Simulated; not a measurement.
# Bands by layer and vacuum level of trilayer H-MoS2, part 2 of 4

How far below the vacuum do the levels of trilayer H-MoS2 lie, and where along the normal do they sit?

DFT, PBEsol, plane-wave PAW, default files, scalar-relativistic.

So far, gap on the k-mesh (eV): step 2 (relaxation) 0.736.

### Step 3. Layer-resolved bands, DOS and potential (continued)

A(k,E), total over k along the path and E. Zero: valence-band maximum.

Ten even steps from '_' (0.3 eV⁻¹) to '@' (10.1 eV⁻¹), each cell a mean:
```
..::--++++++====**%%@@@@@@@@@@@@##++==------======----::....
....::----====++**++--::::::::==++++++++++++========--::....
::----::::::::::::..____________....::::..............----::
::..______....__________________________________________..::
______________________......________________________________
____________________::::..::::..____________________________
::..____________..::....__....::..____________________....::
::----..____..::--::::......::::--::________....::::------::
____..--====++++--::::::..::::::::====::----++++--::....____
______::--++==--::::::::::::::::::--==++**++====--..________
....::--::..........--##%%##==::::--++**++----::--==::::....
----::....::--==--==++==--==++++++==--::::::------====------
::......----::::**##++======++****==--......____....--::..::
------++==::::======**######**==--::------::........::==----
----====----====--==--......::====--::::----======----====--
==++++======++====..__________..--====----::::::::::::--====
++==::::--++==::..________________::------::::::::::::--====
--::....--::......________________..::------::::::::::..::--
--====++--::::........______........::::::--------------==--
--==++==--::::......................::::::::::::::--++**==--
......__________....................__....::--------::......
____________________..........______________......__________
```
Columns: k along the path (Å⁻¹) from 0 to 3.13; rows upwards: E (eV) from -7.35 to 1.99.

A(k,E), top over k along the path and E. Zero: valence-band maximum.

Ten even steps from '_' (0.06 eV⁻¹) to '@' (2.33 eV⁻¹), each cell a mean:
```
..::--**##**++++**%%@@@@%%@@@@@@##**==----==++++++==--::....
....--====++****##++--......::==******####****++++++==::....
--==--::::------::..____________..::::::::..........::====--
--..______....__________________________________________..--
____________________________________________________________
____________________..........______________________________
--::____________..::..........::..____________________..::--
----==::..__..::----::::::::::::--::________....::----==----
____::======++++--::::::::::::::--====----==++++==::....____
______..--====--::::::------::::::--==++**++==----..________
....::::::..........--##%%##==::::::++**++--::::--==::......
--::::....::--====++++======++++++++--::::::::::::====::::--
........--::..::**##**++++++**##**==--....________..--::....
------==--::::======**%%%%%%##==--::------::........::==----
--==++==----======++--......--++==--::::::------------====--
==========++**++==..__________..==++==----::::::::::::--====
==--::::::====::..________________::--==----------::::::--==
--......--::......______________......::------::::::......--
::--==++--::::::......______......::::::..::::------------::
----==--::::........................::::::::......::==++----
....______________......::........______..::::::::::........
________________________....__________________..____________
```
Columns: k along the path (Å⁻¹) from 0 to 3.13; rows upwards: E (eV) from -7.35 to 1.99.

A(k,E), middle over k along the path and E. Zero: valence-band maximum.

Ten even steps from '_' (0.11 eV⁻¹) to '@' (3.23 eV⁻¹), each cell a mean:
```
....--++++==--==**%%@@@@@@@@@@@@**==----------==------::....
....::------====++==--::::::::--++++++++++++========--::....
::----::::::::::::..____________....::::::............----::
::..______....__________________________________________..::
______________________......________________________________
____________________::::..::::..____________________________
::..____________..::..______..::..____________________....::
::----..______..--::..........::--::________......::------::
____..--======++::..............::==--::::--====--::....____
______..--====--::::::::::::::::::::--==++++====--..________
....::::::..........==##%%##==::::--==**==--::::--==::......
--::::....::------==++==--==++++++==--::::::::::::==--::::--
........----::--####++======++****++::....________..--::....
------====----====--**%%##%%**------------..........::------
::::----::::--==--==--......--++------::--========----==--::
====++--::--======::__________..==--------::----::::::::====
====----==++==--..________________::--::::........::::::====
--......--::......________________..::----::::::::::::..::--
========--::..........______..........::::----------::--====
--==++==--::::..________..________....::::::::::::--++**==--
::......______......__________..........::::::::::::::....::
____________________..........______________........________
```
Columns: k along the path (Å⁻¹) from 0 to 3.13; rows upwards: E (eV) from -7.35 to 1.99.

Peaks of A(k,E) at the labelled points: for each region the eleven nearest the zero at most, each over 6 % of that point's highest, and the highest may be left out; weight and spread sum the levels within three half widths or 0.3 eV, so near peaks share levels. Peaks of the spectral function, the first 40 of 80 rows:

```csv
point,weight on,E (eV),A (1/eV),weight near the peak,rms spread of levels (eV)
K,total,-6.45,4.556,3,0.091
K,total,-5.71,5.571,4,0.198
K,total,-4.83,5.556,6,0.272
K,total,-3.87,3.826,4,0.301
K,total,-2.85,4.442,3,0.096
K,total,-0.95,4.377,3,0.08
K,total,0.77,5.057,3,0.008
K,total,1.61,2.311,2,0.267
K,top,-6.43,0.985,0.626,0.076
K,top,-5.67,0.981,0.953,0.279
K,top,-5.01,1.185,1.338,0.286
K,top,-4.47,1.01,1.123,0.31
K,top,-4.01,0.904,1.017,0.307
K,top,-2.97,0.857,0.596,0.106
K,top,-0.93,1.31,0.874,0.068
K,top,0.77,1.462,0.875,0
K,top,1.63,0.468,0.51,0.249
K,middle,-6.53,1.391,0.973,0.109
K,middle,-5.77,1.842,1.851,0.379
K,middle,-5.25,1.466,2.717,0.445
K,middle,-4.75,1.825,1.84,0.256
K,middle,-3.85,1.239,0.899,0.215
K,middle,-2.83,1.494,0.883,0.038
K,middle,-1.01,1.346,0.976,0.096
K,middle,0.75,1.685,0.998,0
K,middle,1.61,0.868,0.457,0.127
Γ,total,-7.25,1.911,2,0.264
Γ,total,-6.73,2.051,3,0.448
Γ,total,-6.17,1.936,2,0.285
Γ,total,-3.61,11.39,7,0.026
Γ,total,-2.47,10.61,7,0.079
Γ,total,-1.69,2.64,2,0.282
Γ,total,-1.13,2.281,2,0.282
Γ,total,-0.27,2.487,2,0.151
Γ,total,-0.03,2.457,2,0.151
Γ,total,1.91,12.04,10,0.141
Γ,top,-7.23,0.332,0.493,0.24
Γ,top,-6.73,0.646,0.733,0.393
Γ,top,-6.17,0.48,0.588,0.28
Γ,top,-3.61,2.932,1.788,0.016
```

The DOS has structure finer than the step of the table below, so its rows give means over 1 eV, whole bins alone (the curve runs from -17.1 to 1.72 eV). Peaks (eV: height): total -13.0: 14.2, -4.1: 11.4, -2.8: 9.88, -1.7: 10.1; S 3p -6.0: 5.73, -4.6: 5.65, -4.1: 6.93, -2.8: 6.58; Mo 4d -6.2: 2.78, -4.1: 3.98, -3.0: 3.27, -1.7: 6.09; S 3s -13.0: 11.3; Mo 5p* -6.1: 0.133, -4.6: 0.196, -4.0: 0.196, -1.6: 0.240.

* holds the states left over by the projection beside any projected weight of its own. Table of DOS by E, zero at the valence-band maximum; means over each step; values in states/eV/cell:

```csv
E (eV),total,S 3p,Mo 4d,S 3s,Mo 5p*,Mo 5s
-16,8.3e-4,0,0,4.5e-4,0,3.7e-4
-15,1.00,0.0286,0.0105,0.586,0.00509,0.370
-14,3.07,0.134,0.161,2.30,0.0369,0.435
-13,7.93,0.192,1.12,6.40,0.0710,0.138
-12,7.2e-4,0,1.4e-4,5.7e-4,1.2e-6,0
-11,0,0,0,0,0,0
-10,0,0,0,0,0,0
-9,0,0,0,0,0,0
-8,1.3e-4,8.0e-5,3.5e-5,0,1.3e-6,5.1e-6
-7,2.18,1.41,0.582,0.0556,0.0317,0.0984
-6,6.87,4.33,2.11,0.147,0.105,0.174
-5,6.69,4.11,1.86,0.409,0.127,0.186
-4,7.97,4.71,2.83,0.225,0.143,0.0688
-3,7.48,4.68,2.42,0.187,0.162,0.0341
-2,7.63,4.67,2.58,0.147,0.182,0.0497
-1,3.01,1.01,1.87,0.0498,0.0636,0.0181
0,0.165,0.0775,0.0751,0.00923,0.00256,0.00105
1,5.32,1.49,3.53,0.0747,0.165,0.0591
```

This run's widths, added to any smearing of the DOS itself: Gaussian 0.2 eV, Lorentzian 0.1 eV plus 0.03 an eV of depth. Intensity against binding energy, zero at the valence-band maximum; values in % of the maximum within 13 eV:

```csv
binding energy (eV),21.2 eV,60 eV,1486.7 eV,5950 eV
-1,0.742,0.931,0.679,0.291
0,2.61,2.80,2.26,0.898
1,32.8,30.3,25.2,8.61
2,50.6,71.5,43.2,15.4
3,66.7,83.4,56.2,20.5
4,77.9,98.2,65.4,23.8
5,50.8,72.4,47.7,21.0
6,57.4,76.6,49.2,18.7
7,14.5,19.4,13.4,5.64
8,1.75,2.66,2.00,1.08
9,0.784,1.57,1.39,0.993
10,0.467,1.54,1.61,1.40
11,0.315,2.39,2.83,2.71
12,-,7.32,9.20,9.17
13,-,81.1,104,104
14,-,29.6,39.7,42.7
15,-,9.28,13.0,15.0
16,-,2.00,2.65,2.85
17,-,0.952,1.21,1.25
```

Maxima picked by a test of local sharpness, so broad peaks and shoulders can be missing; peaks within 0.45 eV of a curve's cut are left out. Valence peaks, by row:

```
photon energy (eV)  binding energy (eV)  height (% of the maximum within 13 eV)  main shell  its share (%)
              21.2                6.103                                   59.41       Mo 4d          69.49
              21.2                4.053                                   79.02       Mo 4d          72.91
              21.2                2.853                                   69.15       Mo 4d          69.11
              21.2                1.603                                     100       Mo 4d          86.14
                60                 13.1                                   84.97        S 3s          81.43
                60                6.103                                   78.73        S 3p          60.41
                60                4.553                                      90        S 3p           58.9
                60                4.053                                     100        S 3p          57.09
                60                2.703                                   94.27        S 3p          65.17
                60                1.603                                   98.39       Mo 4d          60.82
              1487                 13.1                                   109.4        S 3s          86.11
              1487                6.103                                    50.6       Mo 4d          57.84
              1487                4.553                                   59.44       Mo 4d          53.43
              1487                4.053                                   66.38       Mo 4d          61.68
              1487                2.803                                   59.79       Mo 4d          55.39
              1487                1.603                                   77.62       Mo 4d          78.88
              5950                 13.1                                   110.4        S 3s          94.68
              5950                6.103                                   19.14       Mo 4d          46.97
              5950                4.603                                   26.04       Mo 4d          37.08
              5950                4.053                                   24.32       Mo 4d          51.75
              5950                2.803                                   22.48       Mo 4d          45.31
              5950                1.603                                   26.48       Mo 4d          71.11
```

From the valence-band maximum. Planar mean, electrostatic potential against z:

| z (Å) | planar mean, electrostatic potential (eV) |
| --- | --- |
| 0 | 5.10 |
| 1 | 5.10 |
| 2 | 5.10 |
| 3 | 5.10 |
| 4 | 5.10 |
| 5 | 5.09 |
| 6 | 4.96 |
| 7 | 1.58 |
| 8 | -8.77 |
| 9 | -14.5 |
| 10 | -10.7 |
| 11 | -8.54 |
| 12 | 2.97 |
| 13 | -1.11 |
| 14 | -8.59 |
| 15 | -17.6 |
| 16 | -8.10 |
| 17 | -7.62 |
| 18 | 3.60 |
| 19 | -4.38 |
| 20 | -7.80 |
| 21 | -19.3 |
| 22 | -7.38 |
| 23 | -5.79 |
| 24 | 4.49 |
| 25 | 5.07 |
| 26 | 5.10 |
| 27 | 5.10 |
| 28 | 5.10 |
| 29 | 5.10 |
| 30 | 5.10 |

The intensity has structure finer than the step of the table below, so its rows give means over 1 eV, whole bins alone (the curve runs from -17.1 to 1.42 eV). Peaks (eV: height): S K-beta -4.1: 91.9, -2.6: 100.0; S K-beta, E along x -6.1: 83.6, -4.0: 101; S K-beta, E along y -6.1: 83.6, -4.0: 101; S K-beta, E along z -4.7: 101, -2.5: 129; S L2,3 -13.1: 99.3.

Shapes are the site's partial DOS without matrix elements, which overweights lines from ligand s bands. The intensity by emission energy less the core level's binding energy, zero at the valence-band maximum; means over each step; values in % of the unpolarised maximum:

| emission energy less the core level's binding energy (eV) | S K-beta | S K-beta, E along x | S K-beta, E along y | S K-beta, E along z | S L2,3 | Mo L-beta2 |
| --- | --- | --- | --- | --- | --- | --- |
| -16 | 0.694 | 0.649 | 0.649 | 0.785 | 2.32 | 4.10 |
| -15 | 1.38 | 1.24 | 1.24 | 1.66 | 11.4 | 7.19 |
| -14 | 2.89 | 2.61 | 2.61 | 3.46 | 39.3 | 14.1 |
| -13 | 3.28 | 2.79 | 2.79 | 4.24 | 74.9 | 19.4 |
| -12 | 1.71 | 1.57 | 1.57 | 1.97 | 9.28 | 13.1 |
| -11 | 1.69 | 1.66 | 1.66 | 1.74 | 2.17 | 8.86 |
| -10 | 2.30 | 2.31 | 2.31 | 2.27 | 1.01 | 8.90 |
| -9 | 3.76 | 3.82 | 3.82 | 3.63 | 0.611 | 12.0 |
| -8 | 8.43 | 8.56 | 8.56 | 8.18 | 0.466 | 20.6 |
| -7 | 35.1 | 36.6 | 36.6 | 32.1 | 1.18 | 42.5 |
| -6 | 71.3 | 77.8 | 77.8 | 58.3 | 2.54 | 68.3 |
| -5 | 79.1 | 74.5 | 74.5 | 88.4 | 5.90 | 84.5 |
| -4 | 88.2 | 95.1 | 95.1 | 74.3 | 3.82 | 98.4 |
| -3 | 89.7 | 87.1 | 87.1 | 94.8 | 3.04 | 97.0 |
| -2 | 81.3 | 66.0 | 66.0 | 112 | 2.43 | 94.3 |
| -1 | 30.6 | 23.5 | 23.5 | 44.7 | 0.943 | 71.1 |
| 0 | 8.14 | 6.16 | 6.16 | 12.1 | 0.248 | 32.3 |

Window up to 1.7 eV. Shell moments, by row:

| element | shell | occupied states an atom | centre of occupied part (eV) | rms width of occupied part (eV) | centre up to the window's top (eV) | rms width up to the window's top (eV) |
| --- | --- | --- | --- | --- | --- | --- |
| S | 3s | 1.751 | -12.32 | 3.065 | -12.09 | 3.504 |
| S | 3p | 4.224 | -4.114 | 1.966 | -3.542 | 2.515 |
| Mo | 5s | 0.5245 | -10.53 | 4.666 | -9.71 | 5.425 |
| Mo | 5p* | 0.3102 | -4.824 | 3.558 | -3.173 | 4.118 |
| Mo | 4d | 5.208 | -4.385 | 3.119 | -2.743 | 3.717 |

Shapes are the site's partial DOS without matrix elements, which overweights lines from ligand s bands. Emission peaks, by row:

| line | energy (eV) | height (%) |
| --- | --- | --- |
| S K-beta | -6.053 | 75.22 |
| S K-beta | -4.103 | 91.99 |
| S K-beta | -2.553 | 100 |
| S K-beta, E along x | -6.053 | 83.74 |
| S K-beta, E along x | -4.003 | 101.1 |
| S K-beta, E along x | -2.803 | 87.59 |
| S K-beta, E along y | -6.053 | 83.74 |
| S K-beta, E along y | -4.003 | 101.1 |
| S K-beta, E along y | -2.803 | 87.59 |
| S K-beta, E along z | -4.703 | 101 |
| S K-beta, E along z | -2.453 | 128.8 |
| S L2,3 | -13.1 | 100 |
| S L2,3 | -4.653 | 7.992 |
| Mo L-beta2 | -13.1 | 20.34 |
| Mo L-beta2 | -3.753 | 100 |
| Mo L-beta2 | -1.853 | 95.25 |

The spectra weight each projected shell by its atomic cross section (Dirac–Hartree–Slater) and angular factor, for unpolarised light with the analyser at 54.7° from the beam. Broadening, on top of any smearing of the DOS itself: a Gaussian of 0.2 eV and a Lorentzian of 0.1 eV plus 0.03 times the binding energy (full widths), Fermi edge at 300 K. Each atom is damped by exp[−depth/(λ cos θ)], θ = 0° from the normal, λ from the universal curve. Curves are cut 10 eV under the photon energy, above any shell that the free atom's threshold puts out of reach, or at the lower edge of the window: 11.2 eV at 21.2 eV, 17.1 eV at 60 eV, 17.1 eV at 1486.7 eV and 17.1 eV at 5950 eV. A star in tables and legends marks shells that hold the states left over by the projection (1.1 % of the filled ones), a stand-in for orbitals that the files don't project on. Dipole terms alone, which is rough above 3 keV; no background, satellites or final-state effects.

Share of each shell in the spectrum's area (%), by photon energy:

```csv
shell,21.2 eV,60 eV,1486.7 eV,5950 eV
S 3s,0.0,20.0,34.0,62.3
S 3p,27.4,45.5,21.4,11.2
Mo 5s,0.0,0.3,1.1,4.0
Mo 4d,72.5,34.1,43.2,21.9
```

Regions along c: top from 20.3 to 26.6 Å, middle from 12.9 to 17.5 Å.

States with weight above 0.08 nearest the zero at K of the zone, within the window kept, -7.3 to 2.0 eV (levels that the program groups as degenerate share a row):

```csv
E (eV),"weight, total","weight, top","weight, middle"
-3.02,1.00,0.32,0.03
-2.83,1.00,0.04,0.63
-2.80,1.00,0.24,0.22
-1.05,1.00,0.18,0.57
-0.95,1.00,0.43,0.01
-0.86,1.00,0.26,0.40
0.75,1.00,0.00,1.00
0.76,1.00,0.44,0.00
0.76,1.00,0.44,0.00
1.61,1.00,0.16,0.43
```

States with weight above 0.08 nearest the zero at Γ of the zone, within the window kept, -7.3 to 2.0 eV (levels that the program groups as degenerate share a row):

```
E (eV)  weight, total  weight, top  weight, middle
 -2.51           2.00         0.22            1.37
 -2.46           2.00         0.72            0.00
 -2.44           2.00         0.50            0.60
 -1.68           1.00         0.31            0.23
 -1.12           1.00         0.30            0.25
 -0.30           1.00         0.21            0.20
  0.00           1.00         0.09            0.53
  1.85           2.00         0.08            1.60
  1.88           2.00         0.55            0.13
  1.91           2.00         0.58            0.27
```

States with weight above 0.08 nearest the zero at M of the zone, within the window kept, -7.3 to 2.0 eV (levels that the program groups as degenerate share a row):

```csv
E (eV),"weight, total","weight, top","weight, middle"
-1.90,1.00,0.29,0.00
-1.79,1.00,0.17,0.41
-1.68,1.00,0.18,0.49
-1.55,1.00,0.38,0.02
-1.49,1.00,0.21,0.40
1.34,1.00,0.17,0.64
1.38,1.00,0.47,0.00
1.41,1.00,0.30,0.35
1.80,1.00,0.21,0.47
1.93,1.00,0.43,0.01
```

The largest force component on a free atom is 0.101 eV/Å. The relaxation held a dispersion term that this run leaves out, so the two needn't agree; the term doesn't enter the levels.

Cost of the run (SCF, states at listed k-points and DOS, PBEsol, MoS2, 9 atoms, k-mesh 12×12×1, cutoff 420 eV): 20 s of wall time on 4 threads of Arm Neoverse V2, shared host.

[end of part 2 of 4]

[Logs are printed without paths, hosts, clocks, repeated set-up lines and the standing remarks that a program may print on its own settings, such as how far it seeks lower states.]

[Hosts, paths, dates, database ids (printed as entryN), source tags and the programs' standing remarks are cut or masked in the printed files.]

[Maps of the electrostatic potential energy from the program leave out the sawtooth potential of an applied field or a dipole correction, so their vacuum need not be flat; work functions include it.]
